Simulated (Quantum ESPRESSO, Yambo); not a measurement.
# InP (F-43m): Bethe-Salpeter spectra with Yambo, part 2 of 2

Aim: the absorption spectrum of InP (F-43m) with electron-hole interaction, and what each part of the kernel does.

Quantum ESPRESSO 7.5 and Yambo 5.3.0; PBE and many-body steps on it, plane waves. Known limits of the many-body steps: not at the basis limit; mesh may overstate the screening; no spin-orbit coupling; coarse k mesh; bindings not settled in the k mesh.

So far. Step 16 (Triplet (no exchange term)): The lowest triplet lies at 1.286 eV; without spin-orbit coupling triplets are dark, so no spectrum is read. Step 17 (Empty states on the mesh, 10×10×10 mesh, 24 bands): On this mesh the gap is 0.686 eV.

### 19. k mesh (10×10×10)

This step: Bethe-Salpeter equation on PBE with a scissors shift, plane waves, norm-conserving pseudopotentials.

The input, bse12.in:

```
optics
bss
bse
em1s
dipoles
rim_cut
RandQpts= 1000000
RandGvec= 1 RL
Chimod= "HARTREE"
BSKmod= "SEX"
BSEmod= "resonant"
BSSmod= "d"
BSENGexx= 20 Ry
BSENGBlk= 4 Ry
% BSEQptR
 1 | 1 |
%
% BSEBands
 11 | 14 |
%
% BEnRange
 0 | 4 | eV
%
% BDmRange
 0.1 | 0.1 | eV
%
BEnSteps= 81
% BLongDir
 1 | 0 | 0 |
%
% BndsRnXs
 5 | 24 |
%
NGsBlkXs= 4 Ry
% LongDrXs
 1 | 1 | 1 |
%
% KfnQP_E
 0.688 | 1.0 | 1.0 |
%
WRbsWF
FFTGvecs= 36 Ry
```

Launch:

```sh
> OMP_NUM_THREADS=1 mpirun -n 8 yambo -F bse12.in -J bse12 -C bse12 > bse12.log
```

This step gave:

```yaml
transitions_in_the_window: 3000
direct_gap_of_the_transition_levels: 1.374 eV
lowest_state: 1.294 eV
first_strong_exciton_over_a_fiftieth_of_the_strongest_listed: 1.294 eV
binding_of_the_lowest_state_below_the_direct_gap: 0.08049 eV
coulomb_term_of_one_mesh_cell: 0.09343 eV
```

The binding is 0.86 times the screened Coulomb term of one mesh cell (0.09 eV), so it is not shown settled.

The lowest state lies at 1.294 eV, 0.080 eV under the direct gap.

Field along x; broadening 0.1 eV; transition window only. Limits: finite bands, cutoff and mesh; no spin-orbit coupling; exciton not shown settled in the k mesh. The ε₂ by photon energy; read off at these points:

| photon energy (eV) | BSE | no electron-hole interaction |
| --- | --- | --- |
| 0.00 | 0.145 | 0.116 |
| 0.20 | 0.177 | 0.139 |
| 0.40 | 0.227 | 0.174 |
| 0.55 | 0.285 | 0.213 |
| 0.75 | 0.430 | 0.304 |
| 0.95 | 0.823 | 0.520 |
| 1.15 | 2.83 | 1.34 |
| 1.35 | 6.36 | 6.80 |
| 1.50 | 1.94 | 2.98 |
| 1.70 | 1.12 | 1.00 |
| 1.90 | 1.52 | 0.908 |
| 2.10 | 5.16 | 1.79 |
| 2.20 | 8.97 | 3.76 |
| 2.30 | 4.94 | 6.53 |
| 2.50 | 3.30 | 2.22 |
| 2.65 | 7.14 | 2.49 |
| 2.80 | 16.5 | 6.10 |
| 2.85 | 14.5 | 8.93 |
| 3.00 | 16.1 | 9.38 |
| 3.05 | 13.4 | 10.5 |
| 3.25 | 9.53 | 6.55 |
| 3.30 | 11.2 | 6.24 |
| 3.45 | 10.2 | 7.95 |
| 3.55 | 13.6 | 7.62 |
| 3.60 | 12.9 | 9.21 |
| 3.80 | 11.8 | 10.4 |
| 4.00 | 7.63 | 11.8 |

### 20. Triplet (no exchange term)

bse13.in, as its differences from bse12.in of step 19:

```diff
@@ -12,3 +12,3 @@
 BSSmod= "d"
-BSENGexx= 20 Ry
+BSENGexx= 1 RL
 BSENGBlk= 4 Ry
```

Launch:

```sh
> OMP_NUM_THREADS=1 mpirun -n 8 yambo -F bse13.in -J bse13,bse12_W -C bse13 > bse13.log
```

The lowest triplet lies at 1.292 eV; without spin-orbit coupling triplets are dark, so no spectrum is read.

### 21. Spectrum in a wider window

The input, bse14.in:

```
optics
bss
bse
em1s
dipoles
rim_cut
RandQpts= 1000000
RandGvec= 1 RL
Chimod= "HARTREE"
BSKmod= "SEX"
BSEmod= "resonant"
BSSmod= "h"
BSENGexx= 20 Ry
BSENGBlk= 4 Ry
% BSEQptR
 1 | 1 |
%
% BSEBands
 11 | 20 |
%
% BEnRange
 0 | 6 | eV
%
% BDmRange
 0.1 | 0.1 | eV
%
BEnSteps= 121
% BLongDir
 1 | 0 | 0 |
%
% BndsRnXs
 5 | 24 |
%
NGsBlkXs= 4 Ry
% LongDrXs
 1 | 1 | 1 |
%
% KfnQP_E
 0.688 | 1.0 | 1.0 |
%
BSHayTrs= -0.02
FFTGvecs= 36 Ry
```

Launch:

```sh
> OMP_NUM_THREADS=1 mpirun -n 8 yambo -F bse14.in -J bse14,bse12_W -C bse14 > bse14.log
```

This step gave:

```yaml
transitions_in_the_window: 21000
direct_gap_of_the_transition_levels: 1.374 eV
```

The program warns that the window of bands cuts a degenerate level, which breaks the symmetry of states and spectrum.

### 22. The runs together

| run | mesh | transitions | broadening (eV) | direct gap (eV) | lowest state (eV) | binding (eV) | mesh cell's term (eV) | tallest peak (eV) | height |
| --- | --- | --- | --- | --- | --- | --- | --- | --- | --- |
| excitons | 4×4×4 | 192 | 0.1 | 1.374 | 1.332 | 0.043 | 0.065 | 1.35 | 119 |
| triplet (no exchange term) | 4×4×4 | 192 | 0.1 | 1.374 | 1.304 | 0.070 | 0.065 | - | - |
| k mesh (6×6×6) | 6×6×6 | 648 | 0.1 | 1.374 | 1.298 | 0.076 | 0.093 | 1.30 | 36.1 |
| triplet (no exchange term) | 6×6×6 | 648 | 0.1 | 1.374 | 1.290 | 0.085 | 0.093 | - | - |
| k mesh (8×8×8) | 8×8×8 | 1536 | 0.1 | 1.374 | 1.290 | 0.085 | 0.100 | 2.95 | 24.8 |
| triplet (no exchange term) | 8×8×8 | 1536 | 0.1 | 1.374 | 1.286 | 0.088 | 0.100 | - | - |
| k mesh (10×10×10) | 10×10×10 | 3000 | 0.1 | 1.374 | 1.294 | 0.080 | 0.093 | 2.80 | 16.5 |
| triplet (no exchange term) | 10×10×10 | 3000 | 0.1 | 1.374 | 1.292 | 0.082 | 0.093 | - | - |
| spectrum in a wider window | 10×10×10 | 21000 | 0.1 | 1.374 | - | - | - | 4.50 | 26.6 |

### 23. Results

```json
{
  "excitons": "lowest state 1.332 eV (not settled in the k mesh)",
  "triplet (no exchange term)": "lowest state 1.292 eV (not settled in the k mesh)",
  "k mesh (6×6×6)": "lowest state 1.298 eV (not settled in the k mesh)",
  "k mesh (8×8×8)": "lowest state 1.290 eV (not settled in the k mesh)",
  "k mesh (10×10×10)": "lowest state 1.294 eV (not settled in the k mesh)",
  "spectrum in a wider window": "tallest peak 4.5 eV"
}
```

On the 4×4×4 mesh the lowest exciton lies at 1.332 eV, 0.043 eV below the direct gap; one cell of the mesh carries a screened Coulomb term of 0.06 eV, so this binding is not shown settled. Between the two densest meshes the binding falls by 0.67 of the fall in the mesh cell's term (the screened Coulomb energy of a charge repeated on the supercell that the mesh stands for). The binding is still 0.9 times that term, so the mesh does not resolve the exciton and no limit can be drawn. Triplet (no exchange term), against «excitons (4×4×4)»: the lowest state moves by −0.027 eV (keys changed: BSENGexx). Triplets are dark. k mesh (6×6×6), against «excitons (4×4×4)»: the lowest state moves by −0.034 eV. Triplet (no exchange term), against «k mesh (6×6×6)»: the lowest state moves by −0.008 eV (keys changed: BSENGexx). Triplets are dark. k mesh (8×8×8), against «k mesh (6×6×6)»: the lowest state moves by −0.009 eV. Triplet (no exchange term), against «k mesh (8×8×8)»: the lowest state stays within 0.01 eV (keys changed: BSENGexx). Triplets are dark. k mesh (10×10×10), against «k mesh (8×8×8)»: the lowest state stays within 0.01 eV. Triplet (no exchange term), against «k mesh (10×10×10)»: the lowest state stays within 0.01 eV (keys changed: BSENGexx). Triplets are dark. Spectrum in a wider window, against «k mesh (10×10×10)»: the tallest peak goes from 2.80 eV to 4.50 eV (keys changed: BSEBands, BSSmod, BSHayTrs, BEnRange, BEnSteps and the band window). Lines within a few meV of each other can be one level split by numerical noise, or distinct levels. Screening is static and electronic alone, and only transitions inside the band window count. The 4×4×4 mesh is coarse for this cell, which bears on the long-range parts of exchange and screening. The RPA ε∞ on this mesh reaches over 25; with a narrow direct gap a coarse mesh can overstate it, and the correction is then too small. The many-body steps are scalar-relativistic: spin-orbit coupling is not in them.

[Paths, hosts, dates, memory and timing lines, banners, echoed tables and standing remarks are left out of the program output.]

[Logs are printed without paths, hosts, clocks, repeated set-up lines and the standing remarks that a program may print on its own settings, such as how far it seeks lower states.]

[Runs of the session that timed out or met a known fault of the program may be left out.]

[Hosts, paths, dates, database ids (printed as entryN), source tags and the programs' standing remarks are cut or masked in the printed files.]
